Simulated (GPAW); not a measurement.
**A GW run on NaHO (R3m) in GPAW, with inputs changed**

What do changed inputs do to GW on NaHO (R3m)?

Method: LDA and many-body steps on it, plane waves, in GPAW 26.7.0.

### 1. Set-up

Symmetry: R3m, No. 160, trigonal system. The conventional cell has a = 3.811 Å, b = 3.811 Å, c = 7.622 Å, α = 90.00°, β = 90.00°, γ = 120.00°. Na has 3 H at 2.26 Å and 6 O at 2.44 to 2.65 Å nearest. H has 1 O at 0.97 Å and 3 Na at 2.26 Å nearest. O has 1 H at 0.97 Å and 6 Na at 2.44 to 2.65 Å nearest. Farther neighbours and most contacts between anions are not listed.

As a file:

```cif
data_structure
_symmetry_space_group_name_H-M 'R3m:H'
_symmetry_Int_Tables_number 160
_cell_length_a 3.8113
_cell_length_b 3.8113
_cell_length_c 7.6215
_cell_angle_alpha 90.000
_cell_angle_beta 90.000
_cell_angle_gamma 120.000
_cell_volume 95.88
loop_
_atom_site_label
_atom_site_type_symbol
_atom_site_symmetry_multiplicity
_atom_site_Wyckoff_symbol
_atom_site_fract_x
_atom_site_fract_y
_atom_site_fract_z
_atom_site_occupancy
Na1 Na 3 a 0.33333 0.66667 0.68070 1
H1 H 3 a 0.33333 0.66667 0.27997 1
O1 O 3 a 0.33333 0.66667 0.15254 1
```

The cell and positions are those that the Materials Project relaxed with its own functionals (PBE, PBE+U or r2SCAN), kept fixed.

### 2. Base

This step: GPAW 26.7.0; G0W0 on LDA, plane waves, PAW.

G0W0 replaces the xc potential by the self-energy, built once from these orbitals. Only a window of levels is corrected, while the sums run over the empty bands that the input names.

run.py reads:

```python
import json
import numpy as np
from gpaw.mpi import world
from gpaw.response.g0w0 import G0W0

gw = G0W0('full.gpw',
    filename='gw',
    kpts=[0],
    bands=(5, 9),
    ecut=60,
    nbands=33,
    integrate_gamma='WS',
    ppa=True)
gw.calculate()
res = {mode: {k: v for k, v in r.items() if k != 'sigma_eskwn'}
       for mode, r in gw.all_results.items()}

if world.rank == 0:
    with open('result.json', 'w') as f:
        json.dump(res, f, default=lambda x: x.tolist())
```

Launch:

```sh
mpirun -n 4 gpaw python run.py
```

Numbers of over 12 decimals in the logs are rounded to 6 here.

What it wrote:

```text
Using integrator: PointIntegrator
FrequencyGridDescriptor(from 0.000+0.000j to 0.000+27.211j eV, 2 points)
Nonperiodic BCs:  [False False False]
Using integrator: PointIntegrator
FrequencyGridDescriptor(from 0.000+0.000j to 0.000+27.211j eV, 2 points)
Nonperiodic BCs:  [False False False]
  ___  _ _ _
 |   || | | |
 | | || | | |
 |__ ||_____|
 |___|

BZ k-points: Symmetries present (total): 6

  [... matrices ...]
64 k-points: 4 x 4 x 4 Monkhorst-Pack grid + [1/8,1/8,1/8]
13 k-points in the irreducible part of the Brillouin zone
       k-points in crystal coordinates                weights
   0:     0.00000000    0.00000000    0.00000000          1/64
   1:     0.25000000    0.00000000   -0.25000000          6/64
   2:     0.25000000    0.00000000    0.00000000          6/64
   3:     0.25000000    0.25000000   -0.25000000          6/64
   4:     0.25000000    0.25000000    0.00000000          6/64
   5:     0.25000000    0.25000000    0.25000000          2/64
   6:     0.50000000    0.00000000    0.00000000          3/64
   7:     0.50000000    0.25000000   -0.25000000          6/64
   8:     0.50000000    0.25000000    0.00000000         12/64
   9:     0.50000000    0.25000000    0.25000000          6/64
          ...
  12:     0.50000000    0.50000000    0.50000000          1/64

Distributing spins, k-points and bands (1 x 1 x 4) over 4 processes
Number of blocks: 1

Quasi particle states:
k-points (IBZ indices): [0]
Band range: (5, 9)
  [... matrices ...]
Computational parameters:
Plane wave cut-off: 60 eV
Number of bands: 33
Coulomb cutoff: None
Broadening: 0.1 eV

fxc modes: GW
Kernel: RPA
Using Godby-Needs plasmon-pole approximation:
  Fitting energy: i*E0, E0 = 1.000 Hartree
Summing all q:

Calculating screened Coulomb potential
No Coulomb truncation
FrequencyGridDescriptor(from 0.000+0.000j to 0.000+27.211j eV, 2 points)
Removing empty qpoint cache files...

Calculating chi0 body with:
    Ground state adapter containing:
    Number of spins: 1
    Number of kpoints: 64
    Number of irreducible kpoints: 13
    Number of completely occupied states: 7
    Number of partially occupied states: 7
    Occupied states memory: 0.8544921875 M / cpu

    Linear response parametrization:
    q_c: [0.0, 0.0, 0.0]
    Number of frequency points: 2
    Planewave cutoff: 60.0
    Number of bands: 33
    Number of planewaves: 33
    Broadening (eta): 1e-06
    comm.size: 4
    kncomm.size: 4
    blockcomm.size: 1

    Memory estimate of potentially large arrays:
        chi0_wGG: 0.033234 M / cpu
Integrating chi0 body.

Symmetries of q_c:
    Direct symmetries (Uq -> q): 6
    Indirect symmetries (TUq -> q): 6
In total 12 allowed symmetries.

  [... matrices ...]
13 groups of equivalent kpoints. 79.6875% reduction.

Integral kind: response function
Integrating chi0 head and wings.

Symmetries of q_c:
    Direct symmetries (Uq -> q): 6
    Indirect symmetries (TUq -> q): 6
In total 12 allowed symmetries.

  [... matrices ...]
13 groups of equivalent kpoints. 79.6875% reduction.

Integral kind: response function wings

Calculating chi0 body with:
    Ground state adapter containing:
    Number of spins: 1
    Number of kpoints: 64
    Number of irreducible kpoints: 13
    Number of completely occupied states: 7
    Number of partially occupied states: 7
    Occupied states memory: 0.8544921875 M / cpu

    Linear response parametrization:
[... the further q-points ...]

Results:
f:      Occupation numbers
eps:     KS-eigenvalues [eV]
vxc:     KS vxc [eV]
exx:     Exact exchange [eV]
sigma:   Self-energies [eV]
dsigma:  Self-energy derivatives
Z:       Renormalization factors
qp:      QP-energies [eV]

k-point 0 (0): (0.000, 0.000, 0.000)                GW
band       f     eps     vxc     exx   sigma  dsigma       Z      qp
                                                                   GW
   5   1.000  -0.747 -20.040 -25.715   4.203  -0.259   0.794  -1.916
   6   1.000  -0.747 -20.040 -25.715   4.203  -0.259   0.794  -1.916
   7   0.000   2.334 -10.957  -6.376  -2.804  -0.156   0.865   3.872
   8   0.000  12.067  -7.755  -2.346  -3.323  -0.159   0.863  13.867
```

Elapsed: 7.4 s, on 4 MPI ranks of Arm Neoverse V1, shared host; peak memory 1 GiB.

Numbers from this step:

```
G0W0 gap on the points computed              : 5.788 eV
least direct G0W0 gap on the computed points : 5.788 eV
Z at the valence top                         : 0.7940
Z at the conduction bottom                   : 0.8651
starting gap on the mesh                     : 3.081 eV
k of the valence top                         : 0, 0, 0
k of the conduction bottom                   : 0, 0, 0
```

The gap on the mesh goes from 3.08 eV to 5.79 eV, a correction of +2.71 eV.

### 3. Fit frequency of the plasmon pole

Changes to run.py since step 2:

```diff
@@ -9,6 +9,7 @@
     bands=(5, 9),
-    ecut=60,
-    nbands=33,
+    ecut=80,
+    nbands=51,
     integrate_gamma='WS',
-    ppa=True)
+    ppa=True,
+    E0=5.0)
 gw.calculate()
```

Launch:

```sh
mpirun -n 4 gpaw python run.py
```

What it wrote:

```text
Using integrator: PointIntegrator
FrequencyGridDescriptor(from 0.000+0.000j to 0.000+5.000j eV, 2 points)
Nonperiodic BCs:  [False False False]
Using integrator: PointIntegrator
FrequencyGridDescriptor(from 0.000+0.000j to 0.000+5.000j eV, 2 points)
Nonperiodic BCs:  [False False False]
  ___  _ _ _
 |   || | | |
 | | || | | |
 |__ ||_____|
 |___|

BZ k-points: Symmetries present (total): 6

  [... matrices ...]
64 k-points: 4 x 4 x 4 Monkhorst-Pack grid + [1/8,1/8,1/8]
13 k-points in the irreducible part of the Brillouin zone
       k-points in crystal coordinates                weights
   0:     0.00000000    0.00000000    0.00000000          1/64
   1:     0.25000000    0.00000000   -0.25000000          6/64
   2:     0.25000000    0.00000000    0.00000000          6/64
[...]
9:     0.50000000    0.25000000    0.25000000          6/64
          ...
  12:     0.50000000    0.50000000    0.50000000          1/64

Distributing spins, k-points and bands (1 x 1 x 4) over 4 processes
Number of blocks: 1

Quasi particle states:
k-points (IBZ indices): [0]
Band range: (5, 9)
  [... matrices ...]
Computational parameters:
Plane wave cut-off: 80 eV
Number of bands: 51
Coulomb cutoff: None
Broadening: 0.1 eV

fxc modes: GW
Kernel: RPA
Using Godby-Needs plasmon-pole approximation:
  Fitting energy: i*E0, E0 = 0.184 Hartree
Summing all q:

Calculating screened Coulomb potential
No Coulomb truncation
FrequencyGridDescriptor(from 0.000+0.000j to 0.000+5.000j eV, 2 points)
Removing empty qpoint cache files...

Calculating chi0 body with:
    Ground state adapter containing:
    Number of spins: 1
    Number of kpoints: 64
    Number of irreducible kpoints: 13
    Number of completely occupied states: 7
    Number of partially occupied states: 7
    Occupied states memory: 0.8544921875 M / cpu

    Linear response parametrization:
    q_c: [0.0, 0.0, 0.0]
    Number of frequency points: 2
    Planewave cutoff: 80.0
    Number of bands: 51
    Number of planewaves: 57
    Broadening (eta): 1e-06
    comm.size: 4
    kncomm.size: 4
    blockcomm.size: 1

    Memory estimate of potentially large arrays:
        chi0_wGG: 0.099152 M / cpu
Integrating chi0 body.

Symmetries of q_c:
    Direct symmetries (Uq -> q): 6
    Indirect symmetries (TUq -> q): 6
In total 12 allowed symmetries.

  [... matrices ...]
13 groups of equivalent kpoints. 79.6875% reduction.

Integral kind: response function
Integrating chi0 head and wings.

Symmetries of q_c:
    Direct symmetries (Uq -> q): 6
    Indirect symmetries (TUq -> q): 6
In total 12 allowed symmetries.

  [... matrices ...]
13 groups of equivalent kpoints. 79.6875% reduction.

Integral kind: response function wings

Calculating chi0 body with:
    Ground state adapter containing:
    Number of spins: 1
    Number of kpoints: 64
    Number of irreducible kpoints: 13
    Number of completely occupied states: 7
    Number of partially occupied states: 7
    Occupied states memory: 0.8544921875 M / cpu

    Linear response parametrization:
[... the further q-points ...]

Results:
f:      Occupation numbers
eps:     KS-eigenvalues [eV]
vxc:     KS vxc [eV]
exx:     Exact exchange [eV]
sigma:   Self-energies [eV]
dsigma:  Self-energy derivatives
Z:       Renormalization factors
qp:      QP-energies [eV]

k-point 0 (0): (0.000, 0.000, 0.000)                GW
band       f     eps     vxc     exx   sigma  dsigma       Z      qp
                                                                   GW
   5   1.000  -0.747 -20.040 -25.715   4.238  -0.354   0.739  -1.809
   6   1.000  -0.747 -20.040 -25.715   4.238  -0.354   0.739  -1.809
   7   0.000   2.334 -10.957  -6.376  -2.737  -0.208   0.828   3.861
   8   0.000  12.067  -7.755  -2.346  -3.411  -0.230   0.813  13.691
```

The job ended after 9.6 s (4 MPI ranks; peak memory 1 GiB; 38 s of CPU time).

This step gave:

| Item | Value |
| --- | --- |
| G0W0 gap on the points computed | 5.670 eV |
| least direct G0W0 gap on the computed points | 5.670 eV |
| Z at the valence top | 0.7387 |
| Z at the conduction bottom | 0.8280 |
| starting gap on the mesh | 3.081 eV |
| k of the valence top | 0, 0, 0 |
| k of the conduction bottom | 0, 0, 0 |

Against G0W0 in GPAW (4×4×4 mesh, 33 bands, screening to 60 eV, Godby-Needs plasmon pole), the gap moves by −0.118 eV.

### 4. Bands and relbands together

Changes to run.py since step 3:

```diff
@@ -13,3 +13,3 @@
     ppa=True,
-    E0=5.0)
+    relbands=(-1, 1))
 gw.calculate()
```

Launch:

```sh
mpirun -n 4 gpaw python run.py
```

What it wrote:

```text
Using integrator: PointIntegrator
FrequencyGridDescriptor(from 0.000+0.000j to 0.000+27.211j eV, 2 points)
Nonperiodic BCs:  [False False False]
Using integrator: PointIntegrator
FrequencyGridDescriptor(from 0.000+0.000j to 0.000+27.211j eV, 2 points)
Nonperiodic BCs:  [False False False]

--- the script ended with ---
ValueError: Use bands or relbands!
```

Wall time 12 s (4 MPI ranks); peak memory 0.63 GiB.

The run stopped with an error after 12 s.

The program's words: ValueError: Use bands or relbands!

The fault put into this input: bands and relbands together.

### 5. Side by side

Times are wall times on 4 MPI ranks of Arm Neoverse V1, shared host, good to a factor of about two.

```
                              run   mesh  bands  screening cutoff (eV)  DFT gap (eV)  gap on the mesh (eV)  direct (eV)   time
                             base  4×4×4     33                     60         3.081                 5.788        5.788  7.4 s
fit frequency of the plasmon pole  4×4×4     51                     80         3.081                 5.670        5.670  9.6 s
```

### 6. Results

| Quantity | Value |
| --- | --- |
| base | 5.788 eV |
| fit frequency of the plasmon pole | 5.670 eV |
| known limits | not at the basis limit; coarse k mesh |

**Reading.** Fit frequency of the plasmon pole: −0.118 eV against base (keys changed: ecut_chi, nbands and E0; the shift is their joint effect). Bands and cutoff are finite, so the gap is not at the basis limit. The miss can reach some tenths of an eV and take either sign; the mesh is an error of its own. These stock PAW sets were not made for GW. In the G0W0 runs levels were corrected at 1 k point alone, so a gap called «on the mesh» is the least over those, and an edge elsewhere would be missed. The 4×4×4 mesh is coarse for this cell, which bears on the long-range parts of exchange and screening.

[Paths, hosts, dates, memory and timing lines, banners, echoed tables and standing remarks are left out of the program output.]

[Logs are printed without paths, hosts, clocks, repeated set-up lines and the standing remarks that a program may print on its own settings, such as how far it seeks lower states.]

[Runs of the session that timed out or met a known fault of the program may be left out.]

[Hosts, paths, dates, database ids (printed as entryN), source tags and the programs' standing remarks are cut or masked in the printed files.]
